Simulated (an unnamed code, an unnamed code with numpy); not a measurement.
# LiF (Griceite): the band gap under zero-point and thermal motion, part 3 of 5

Aim: by how much do lattice vibrations shift the gap of LiF (Griceite) at 0 K and on heating?

unnamed code; DFT LDA, scalar-relativistic, plane waves, PAW.

So far, gap on the ground-state mesh (eV): step 2 (run at the given cell) 8.84; step 3 (effective masses) 8.84; step 6 (frozen phonon, amplitude 0.25495 amu½ Å) 8.82; step 9 (phonons, q mesh 3×3×3) 8.84. Also highest frequency (cm⁻¹): step 9 616.

## 10. Reference at rest, 54 atoms

System of this step: LiF (Griceite). The cell holds 54 atoms: 27 Li and 27 F. Cell: a = 8.545 Å, b = 8.545 Å, c = 8.545 Å, α = 60.0°, β = 60.0°, γ = 60.0°. It derives from LiF, repeated 3×3×3.

input.yaml

```yaml
crystal:
  lattice:
    - [0.0, 6.042, 6.042]
    - [6.042, 0.0, 6.042]
    - [6.042, 6.042, 0.0]
  atoms:
    - { symbol: Li, position: [0.0, 0.0, 0.0] }
    - { symbol: Li, position: [0.3333333333, 0.0, 0.0] }
    - { symbol: Li, position: [0.6666666667, 0.0, 0.0] }
    - { symbol: Li, position: [0.0, 0.3333333333, 0.0] }
    - { symbol: Li, position: [0.3333333333, 0.3333333333, 0.0] }
    - { symbol: Li, position: [0.6666666667, 0.3333333333, 0.0] }
    - { symbol: Li, position: [0.0, 0.6666666667, 0.0] }
    - { symbol: Li, position: [0.3333333333, 0.6666666667, 0.0] }
    - { symbol: Li, position: [0.6666666667, 0.6666666667, 0.0] }
    - { symbol: Li, position: [0.0, 0.0, 0.3333333333] }
    - { symbol: Li, position: [0.3333333333, 0.0, 0.3333333333] }
    - { symbol: Li, position: [0.6666666667, 0.0, 0.3333333333] }
    - { symbol: Li, position: [0.0, 0.3333333333, 0.3333333333] }
    - { symbol: Li, position: [0.3333333333, 0.3333333333, 0.3333333333] }
    - { symbol: Li, position: [0.6666666667, 0.3333333333, 0.3333333333] }
    - { symbol: Li, position: [0.0, 0.6666666667, 0.3333333333] }
    - { symbol: Li, position: [0.3333333333, 0.6666666667, 0.3333333333] }
    - { symbol: Li, position: [0.6666666667, 0.6666666667, 0.3333333333] }
    - { symbol: Li, position: [0.0, 0.0, 0.6666666667] }
    - { symbol: Li, position: [0.3333333333, 0.0, 0.6666666667] }
    - { symbol: Li, position: [0.6666666667, 0.0, 0.6666666667] }
    - { symbol: Li, position: [0.0, 0.3333333333, 0.6666666667] }
    - { symbol: Li, position: [0.3333333333, 0.3333333333, 0.6666666667] }
    - { symbol: Li, position: [0.6666666667, 0.3333333333, 0.6666666667] }
    - { symbol: Li, position: [0.0, 0.6666666667, 0.6666666667] }
    - { symbol: Li, position: [0.3333333333, 0.6666666667, 0.6666666667] }
    - { symbol: Li, position: [0.6666666667, 0.6666666667, 0.6666666667] }
    - { symbol: F, position: [0.1666666667, 0.1666666667, 0.1666666667] }
    - { symbol: F, position: [0.5, 0.1666666667, 0.1666666667] }
    - { symbol: F, position: [0.8333333333, 0.1666666667, 0.1666666667] }
    - { symbol: F, position: [0.1666666667, 0.5, 0.1666666667] }
    - { symbol: F, position: [0.5, 0.5, 0.1666666667] }
    - { symbol: F, position: [0.8333333333, 0.5, 0.1666666667] }
    - { symbol: F, position: [0.1666666667, 0.8333333333, 0.1666666667] }
    - { symbol: F, position: [0.5, 0.8333333333, 0.1666666667] }
    - { symbol: F, position: [0.8333333333, 0.8333333333, 0.1666666667] }
    - { symbol: F, position: [0.1666666667, 0.1666666667, 0.5] }
    - { symbol: F, position: [0.5, 0.1666666667, 0.5] }
    - { symbol: F, position: [0.8333333333, 0.1666666667, 0.5] }
    - { symbol: F, position: [0.1666666667, 0.5, 0.5] }
    - { symbol: F, position: [0.5, 0.5, 0.5] }
    - { symbol: F, position: [0.8333333333, 0.5, 0.5] }
    - { symbol: F, position: [0.1666666667, 0.8333333333, 0.5] }
    - { symbol: F, position: [0.5, 0.8333333333, 0.5] }
    - { symbol: F, position: [0.8333333333, 0.8333333333, 0.5] }
    - { symbol: F, position: [0.1666666667, 0.1666666667, 0.8333333333] }
    - { symbol: F, position: [0.5, 0.1666666667, 0.8333333333] }
    - { symbol: F, position: [0.8333333333, 0.1666666667, 0.8333333333] }
    - { symbol: F, position: [0.1666666667, 0.5, 0.8333333333] }
    - { symbol: F, position: [0.5, 0.5, 0.8333333333] }
    - { symbol: F, position: [0.8333333333, 0.5, 0.8333333333] }
    - { symbol: F, position: [0.1666666667, 0.8333333333, 0.8333333333] }
    - { symbol: F, position: [0.5, 0.8333333333, 0.8333333333] }
    - { symbol: F, position: [0.8333333333, 0.8333333333, 0.8333333333] }
kpoints:
  mp_grid: { grid: [2, 2, 2] }
hamiltonian:
  xc: lda
scf:
  occupations: { method: gaussian, width: 0.01 }
  n_extra_bands: 13
output:
  stress: true
  eigenvalues: true
  eigenstates:
    kpoints:
      - [0.0, 0.831510127, 0.168489873]
      - [0.831510127, 0.0, 0.168489873]
      - [0.831510127, 0.168489873, 0.0]
      - [0.0, 0.0, 0.0]
```

The run is started by

```bash
$ dft run input.yaml --threads 4 --pin off --max-ram 16384MiB --backend cpu --events-out ev --progress --plain --runs-dir out
```

Numbers of over 12 decimals in the logs are rounded to 6 here.

The log of the run:

```text
[...]
Crystal: 54 atoms, lattice volume = 441.136 Å³
Basis set: ecut = 420 eV, 8609 PW (Γ)
Bands: 148, of which v1, the nominal top of the filled ones, is band 135 counted from 1 (134 counted from 0)
Symmetry: 1296 space group operations
[...]
k-points: 3 of 8
[...]
-0.000000      -6.455342      -0.000000
        0.000000       0.000000      -6.455342
  P = ⅓ Tr σ = -6.4553 GPa (-64.553 kbar)
--- Band table (eV) ---
  k-point 0: bands = [... 131 lower, 0.4068, 0.5810, 0.5810, 0.5810, 9.4241, 10.9330, 10.9330, 10.9330, ... 9 higher]
  k-point 1: bands = [... 131 lower, 0.5210, 0.5210, 0.5210, 0.5210, 10.1192, 10.1192, 10.9814, 11.6668, ... 9 higher]
  k-point 2: bands = [... 131 lower, 0.5309, 0.5309, 0.5309, 0.5309, 10.5105, 10.5105, 11.0519, 11.0519, ... 9 higher]
[key lines of the parts left out:]
SCF converged after 7 iterations
Free energy (F): -26963.992553 eV
Fermi energy:    5.002533 eV
```

Elapsed: 3.9 s, on 4 threads of Intel Xeon 6975P-C (Granite Rapids), shared host; peak memory 1.6 GiB.

The run ends at a pressure of -6.46 GPa.

## 11. Displaced supercell, sign 1

All modes are displaced at once by their r.m.s. amplitudes at 0 K with random signs.

input.yaml

```yaml
crystal:
  lattice:
    - [0.0, 6.042, 6.042]
    - [6.042, 0.0, 6.042]
    - [6.042, 6.042, 0.0]
  atoms:
    - { symbol: Li, position: [-0.000822188, 0.014282747, -0.0063021414] }
    - { symbol: Li, position: [0.3209852049, 0.0039548453, -0.0074309801] }
    - { symbol: Li, position: [0.6874347807, -0.0179066323, 0.0054061531] }
    - { symbol: Li, position: [-0.0080092157, 0.3322599263, 0.0167253429] }
    - { symbol: Li, position: [0.3330707593, 0.3180930802, 0.015194774] }
    - { symbol: Li, position: [0.6608488854, 0.3278276648, 0.0080349042] }
    - { symbol: Li, position: [-0.0005623575, 0.6699491503, -0.0112324992] }
    - { symbol: Li, position: [0.3207364934, 0.6783273172, -0.0098096519] }
    - { symbol: Li, position: [0.6644669741, 0.6744565221, -0.0007250924] }
    - { symbol: Li, position: [-0.0111199817, 0.0007156665, 0.3411528238] }
    - { symbol: Li, position: [0.3294324339, 0.0091782697, 0.3308454746] }
    - { symbol: Li, position: [0.6480899166, 0.0033150764, 0.354078109] }
    - { symbol: Li, position: [-0.0136265118, 0.3335791649, 0.3287019407] }
    - { symbol: Li, position: [0.335535722, 0.344120552, 0.3367644887] }
    - { symbol: Li, position: [0.6675637553, 0.3200277894, 0.3238518874] }
    - { symbol: Li, position: [0.017782822, 0.6835507949, 0.3185055567] }
    - { symbol: Li, position: [0.3258894591, 0.6742287304, 0.3404361074] }
    - { symbol: Li, position: [0.6645157766, 0.6603177198, 0.3212144105] }
    - { symbol: Li, position: [0.0225134467, 0.0019676411, 0.6655380244] }
    - { symbol: Li, position: [0.3206369849, 0.0102416511, 0.6737460603] }
    - { symbol: Li, position: [0.6509783096, -0.0028042882, 0.6686925233] }
    - { symbol: Li, position: [-0.0219182665, 0.3519968706, 0.6965849554] }
    - { symbol: Li, position: [0.3500738357, 0.3375216332, 0.6527648148] }
    - { symbol: Li, position: [0.6686709878, 0.3347395335, 0.6663907125] }
    - { symbol: Li, position: [0.0007624814, 0.6582305371, 0.6738097513] }
    - { symbol: Li, position: [0.3095790832, 0.6665141445, 0.7030124291] }
    - { symbol: Li, position: [0.6656508737, 0.6503833939, 0.6652307739] }
    - { symbol: F, position: [0.1581814766, 0.1733297234, 0.1656538346] }
    - { symbol: F, position: [0.4965419641, 0.1529809136, 0.1718351474] }
    - { symbol: F, position: [0.8185386501, 0.1898461262, 0.1583450171] }
    - { symbol: F, position: [0.1811621913, 0.4840507087, 0.1697649069] }
    - { symbol: F, position: [0.4954409386, 0.5038523848, 0.1627244997] }
    - { symbol: F, position: [0.8295971155, 0.5117512298, 0.1699230075] }
    - { symbol: F, position: [0.177303234, 0.8325828703, 0.1554660507] }
    - { symbol: F, position: [0.4943904435, 0.8353866965, 0.1730979207] }
    - { symbol: F, position: [0.8326636386, 0.8395733354, 0.1480768739] }
    - { symbol: F, position: [0.1581169555, 0.1552777345, 0.5163053478] }
    - { symbol: F, position: [0.5048486384, 0.1586007983, 0.4979172341] }
    - { symbol: F, position: [0.8359668972, 0.1721839514, 0.4876507759] }
    - { symbol: F, position: [0.1741532485, 0.4851124178, 0.5040106871] }
    - { symbol: F, position: [0.4931798664, 0.5044928608, 0.5042662597] }
    - { symbol: F, position: [0.8478191231, 0.494758856, 0.501038928] }
    - { symbol: F, position: [0.1690952507, 0.8385463644, 0.48735548] }
    - { symbol: F, position: [0.505336236, 0.8331255075, 0.5041563864] }
    - { symbol: F, position: [0.8397967984, 0.8201304934, 0.5033248039] }
    - { symbol: F, position: [0.1771882224, 0.1608279062, 0.8293766928] }
    - { symbol: F, position: [0.4880216314, 0.1709244352, 0.8334064507] }
    - { symbol: F, position: [0.8332265208, 0.1789707907, 0.832150436] }
    - { symbol: F, position: [0.1623257343, 0.5110224996, 0.8345366476] }
    - { symbol: F, position: [0.5040408318, 0.4839021429, 0.8428808562] }
    - { symbol: F, position: [0.8407967751, 0.4836592665, 0.8524825851] }
    - { symbol: F, position: [0.1693293122, 0.8289233077, 0.8343276035] }
    - { symbol: F, position: [0.5013137491, 0.8352035061, 0.8140975607] }
    - { symbol: F, position: [0.8448076807, 0.8467113236, 0.8198257853] }
kpoints:
  mp_grid: { grid: [2, 2, 2] }
hamiltonian:
  xc: lda
scf:
  occupations: { method: gaussian, width: 0.01 }
  n_extra_bands: 13
output:
  stress: true
  eigenvalues: true
  eigenstates:
    kpoints:
      - [0.0, 0.831510127, 0.168489873]
      - [0.831510127, 0.0, 0.168489873]
      - [0.831510127, 0.168489873, 0.0]
      - [0.0, 0.0, 0.0]
```

The log of the run:

```text
[...]
Crystal: 54 atoms, lattice volume = 441.136 Å³
Basis set: ecut = 420 eV, 8609 PW (Γ)
Bands: 148, of which v1, the nominal top of the filled ones, is band 135 counted from 1 (134 counted from 0)
Symmetry: 1 space group operations
[...]
k-points: 8
[...]
SCF iter   1: F=—  HF=-26962.953753 eV  |F-HF|=—  |Δ(HF+E_count)|=         —  Δρ=2.18e-2  dr2=1.43e0  ethr=1.77e-3  ⟨swp⟩=6.9  Hψ=4859  notcnv=0
[...]
SCF iter   8: F=-26962.391978 eV  HF=-26962.391978 eV  |F-HF|=6.02e-8  |Δ(HF+E_count)|=   1.50e-8  Δρ=5.18e-6  dr2=6.70e-8  ethr=3.70e-11  ⟨swp⟩=8.9  Hψ=4996  notcnv=0
SCF 1 converged in 8 iterations: F = -26962.391978 eV  dr2 = 6.70e-8
[...]
SCF converged after 8 iterations
Free energy (F): -26962.391978 eV
[...]
Internal energy: -26962.391978 eV  (E = F + TS)
E sigma→0 (E₀):  -26962.391978 eV
Fermi energy:    5.108594 eV
[...]
--- Stress (GPa, compression-positive) ---
       -4.382854       0.088238       0.004916
        0.088238      -4.852984       0.023196
        0.004916       0.023196      -5.045990
  P = ⅓ Tr σ = -4.7606 GPa (-47.606 kbar)
--- Band table (eV; the first three rows and the last of 8) ---
  k-point 0: bands = [... 131 lower, 0.6636, 0.7680, 0.7734, 0.9208, 9.2964, 10.5554, 10.7303, 10.8401, ... 9 higher]
  k-point 1: bands = [... 131 lower, 0.5858, 0.6220, 0.7427, 0.9063, 9.9194, 10.0363, 10.8323, 11.2862, ... 9 higher]
  k-point 2: bands = [... 131 lower, 0.6226, 0.7060, 0.7349, 0.7630, 9.8822, 10.0938, 10.9625, 11.0603, ... 9 higher]
  k-point 7: bands = [... 131 lower, 0.5959, 0.6445, 0.7507, 0.9080, 9.8697, 10.0902, 10.9011, 11.2259, ... 9 higher]
```

Wall time 10 s (4 threads); peak memory 1.9 GiB.

Numbers from this step:

| Property | Result |
| --- | --- |
| free energy | -26962.3920 eV |
| pressure | -4.761 GPa |
| energy per atom | -499.3036 eV |

From the run's Fermi level; bands 1 to 135 are filled. Levels at the listed points:

```
    k1      k2      k3  band 133 (eV)  band 134 (eV)  band 135 (eV)  band 136 (eV)  band 137 (eV)  band 138 (eV)
     0  0.8315  0.1685         -4.433          -4.35         -4.236          4.428          5.439          5.569
0.8315       0  0.1685         -4.444         -4.364         -4.235          4.429          5.396          5.619
0.8315  0.1685       0         -4.394         -4.379         -4.332          4.426          5.439          5.604
     0       0       0         -4.341         -4.335         -4.188          4.188          5.447          5.622
```

The run ends at a pressure of -4.76 GPa.

## 12. Thermal line, sign -1

The mirror configuration, which cancels the odd orders.

input.yaml

```yaml
crystal:
  lattice:
    - [0.0, 6.042, 6.042]
    - [6.042, 0.0, 6.042]
    - [6.042, 6.042, 0.0]
  atoms:
    - { symbol: Li, position: [0.000822188, -0.014282747, 0.0063021414] }
    - { symbol: Li, position: [0.3456814618, -0.0039548453, 0.0074309801] }
    - { symbol: Li, position: [0.6458985526, 0.0179066323, -0.0054061531] }
    - { symbol: Li, position: [0.0080092157, 0.3344067403, -0.0167253429] }
    - { symbol: Li, position: [0.3335959074, 0.3485735865, -0.015194774] }
    - { symbol: Li, position: [0.672484448, 0.3388390019, -0.0080349042] }
    - { symbol: Li, position: [0.0005623575, 0.663384183, 0.0112324992] }
    - { symbol: Li, position: [0.3459301733, 0.6550060161, 0.0098096519] }
    - { symbol: Li, position: [0.6688663592, 0.6588768112, 0.0007250924] }
    - { symbol: Li, position: [0.0111199817, -0.0007156665, 0.3255138428] }
    - { symbol: Li, position: [0.3372342328, -0.0091782697, 0.3358211921] }
    - { symbol: Li, position: [0.6852434168, -0.0033150764, 0.3125885577] }
    - { symbol: Li, position: [0.0136265118, 0.3330875018, 0.3379647259] }
    - { symbol: Li, position: [0.3311309447, 0.3225461147, 0.329902178] }
    - { symbol: Li, position: [0.665769578, 0.3466388773, 0.3428147793] }
    - { symbol: Li, position: [-0.017782822, 0.6497825384, 0.34816111] }
    - { symbol: Li, position: [0.3407772076, 0.6591046029, 0.3262305592] }
    - { symbol: Li, position: [0.6688175568, 0.6730156135, 0.3454522561] }
    - { symbol: Li, position: [-0.0225134467, -0.0019676411, 0.6677953089] }
    - { symbol: Li, position: [0.3460296818, -0.0102416511, 0.659587273] }
    - { symbol: Li, position: [0.6823550237, 0.0028042882, 0.66464081] }
    - { symbol: Li, position: [0.0219182665, 0.3146697961, 0.636748378] }
    - { symbol: Li, position: [0.3165928309, 0.3291450335, 0.6805685186] }
    - { symbol: Li, position: [0.6646623455, 0.3319271332, 0.6669426208] }
    - { symbol: Li, position: [-0.0007624814, 0.6751027962, 0.659523582] }
    - { symbol: Li, position: [0.3570875835, 0.6668191888, 0.6303209042] }
    - { symbol: Li, position: [0.6676824596, 0.6829499395, 0.6681025594] }
    - { symbol: F, position: [0.1751518567, 0.16000361, 0.1676794987] }
    - { symbol: F, position: [0.5034580359, 0.1803524197, 0.1614981859] }
    - { symbol: F, position: [0.8481280166, 0.1434872071, 0.1749883163] }
    - { symbol: F, position: [0.1521711421, 0.5159492913, 0.1635684264] }
    - { symbol: F, position: [0.5045590614, 0.4961476152, 0.1706088337] }
    - { symbol: F, position: [0.8370695512, 0.4882487702, 0.1634103259] }
    - { symbol: F, position: [0.1560300993, 0.8340837964, 0.1778672826] }
    - { symbol: F, position: [0.5056095565, 0.8312799702, 0.1602354126] }
    - { symbol: F, position: [0.8340030281, 0.8270933313, 0.1852564594] }
    - { symbol: F, position: [0.1752163778, 0.1780555988, 0.4836946522] }
    - { symbol: F, position: [0.4951513616, 0.174732535, 0.5020827659] }
    - { symbol: F, position: [0.8306997695, 0.161149382, 0.5123492241] }
    - { symbol: F, position: [0.1591800848, 0.5148875822, 0.4959893129] }
    - { symbol: F, position: [0.5068201336, 0.4955071392, 0.4957337403] }
    - { symbol: F, position: [0.8188475435, 0.505241144, 0.498961072] }
    - { symbol: F, position: [0.1642380827, 0.8281203023, 0.51264452] }
    - { symbol: F, position: [0.494663764, 0.8335411592, 0.4958436136] }
    - { symbol: F, position: [0.8268698683, 0.8465361733, 0.4966751961] }
    - { symbol: F, position: [0.156145111, 0.1725054271, 0.8372899739] }
    - { symbol: F, position: [0.5119783686, 0.1624088982, 0.833260216] }
    - { symbol: F, position: [0.8334401459, 0.1543625426, 0.8345162307] }
    - { symbol: F, position: [0.171007599, 0.4889775004, 0.8321300191] }
    - { symbol: F, position: [0.4959591682, 0.5160978571, 0.8237858105] }
    - { symbol: F, position: [0.8258698916, 0.5163407335, 0.8141840816] }
    - { symbol: F, position: [0.1640040211, 0.837743359, 0.8323390632] }
    - { symbol: F, position: [0.4986862509, 0.8314631606, 0.852569106] }
    - { symbol: F, position: [0.8218589859, 0.8199553431, 0.8468408813] }
kpoints:
  mp_grid: { grid: [2, 2, 2] }
hamiltonian:
  xc: lda
scf:
  occupations: { method: gaussian, width: 0.01 }
  n_extra_bands: 13
output:
  stress: true
  eigenvalues: true
  eigenstates:
    kpoints:
      - [0.0, 0.831510127, 0.168489873]
      - [0.831510127, 0.0, 0.168489873]
      - [0.831510127, 0.168489873, 0.0]
      - [0.0, 0.0, 0.0]
```

The log of the run:

```text
[...]
Crystal: 54 atoms, lattice volume = 441.136 Å³
Basis set: ecut = 420 eV, 8609 PW (Γ)
Bands: 148, of which v1, the nominal top of the filled ones, is band 135 counted from 1 (134 counted from 0)
Symmetry: 1 space group operations
[...]
k-points: 8
[...]
k-point 0: bands = [... 131 lower, 0.7576, 0.7857, 0.8602, 0.8938, 9.3168, 10.7410, 10.7674, 10.7790, ... 9 higher]
  k-point 1: bands = [... 131 lower, 0.6511, 0.7335, 0.7649, 0.8593, 9.9854, 10.0202, 10.9258, 11.2829, ... 9 higher]
  k-point 2: bands = [... 131 lower, 0.6041, 0.7418, 0.7906, 0.8366, 9.9360, 10.0825, 10.9281, 11.2862, ... 9 higher]
  k-point 7: bands = [... 131 lower, 0.6683, 0.7200, 0.8495, 0.8807, 9.9157, 10.0985, 10.9298, 11.3038, ... 9 higher]
[key lines of the parts left out:]
SCF converged after 9 iterations
Free energy (F): -26962.440324 eV
Fermi energy:    5.105274 eV
P = ⅓ Tr σ = -4.8502 GPa (-48.502 kbar)
```

The job ended after 11 s (4 threads; peak memory 1.9 GiB; 41 s of CPU time).

Numbers from this step:

```
free energy     : -26962.4403 eV
pressure        : -4.850 GPa
energy per atom : -499.3045 eV
```

From the run's Fermi level; bands 1 to 135 are filled. Levels at the listed points:

```
    k1      k2      k3  band 133 (eV)  band 134 (eV)  band 135 (eV)  band 136 (eV)  band 137 (eV)  band 138 (eV)
     0  0.8315  0.1685         -4.345         -4.337         -4.248          4.455          5.529          5.582
0.8315       0  0.1685          -4.37         -4.342         -4.242          4.456          5.487          5.609
0.8315  0.1685       0         -4.349         -4.319         -4.267          4.454          5.516          5.597
     0       0       0          -4.32         -4.245         -4.212          4.212          5.636          5.662
```

The run ends at a pressure of -4.85 GPa.

## 13. The gap's renormalisation, supercell 3×3×3

Each thermal configuration displaces all atoms of the supercell along all modes at once, with r.m.s. amplitudes and random signs, and is paired with its mirror image. A pair's edges are averaged and taken against the cell at rest. The pairs give the spread. Only the first pair of displaced runs is shown.

This step: DFT LDA, scalar-relativistic, plane waves, PAW (unnamed code with numpy post-processing).

This step gave:

* gap at rest: 8.841 eV
* modes left out: 0
* atoms: 54
* zero point renormalisation: -421.4 meV
* Fröhlich term left out: -940.6 meV at 0 K: isotropic Froehlich term of the waves longer than the supercell, not in the shifts above

Fixed cell; edges from the mean electrostatic potential; means over the degenerate sets; no Froehlich term for waves longer than the supercell. Renormalisation, by row:

```
T (K)  pairs of lines  gap shift (meV)  standard error (meV)  valence edge (meV)  conduction edge (meV)  potential energy (meV/atom)  harmonic value (meV/atom)  pressure change (GPa)
    0               4           -421.4                  22.7                 304                 -117.4                        28.94                      27.43                   1.61
  300               4           -562.8                  29.3               367.7                 -195.1                        49.72                      45.06                    2.9
  600               4           -879.6                  42.4               539.5                 -340.1                        95.45                      79.77                   5.47
```

Electron-phonon part at fixed cell. Table of gap by temperature:

```
temperature (K)  gap (eV)
              0      8.42
            300      8.28
            600      7.96
```

(Continued in part 4 of 5.)

[Launcher and loader lines and one remark on files are left out of these logs.]

[Logs are printed without paths, hosts, clocks, repeated set-up lines and the standing remarks that a program may print on its own settings, such as how far it seeks lower states.]

[Hosts, paths, dates, database ids (printed as entryN), source tags and the programs' standing remarks are cut or masked in the printed files.]
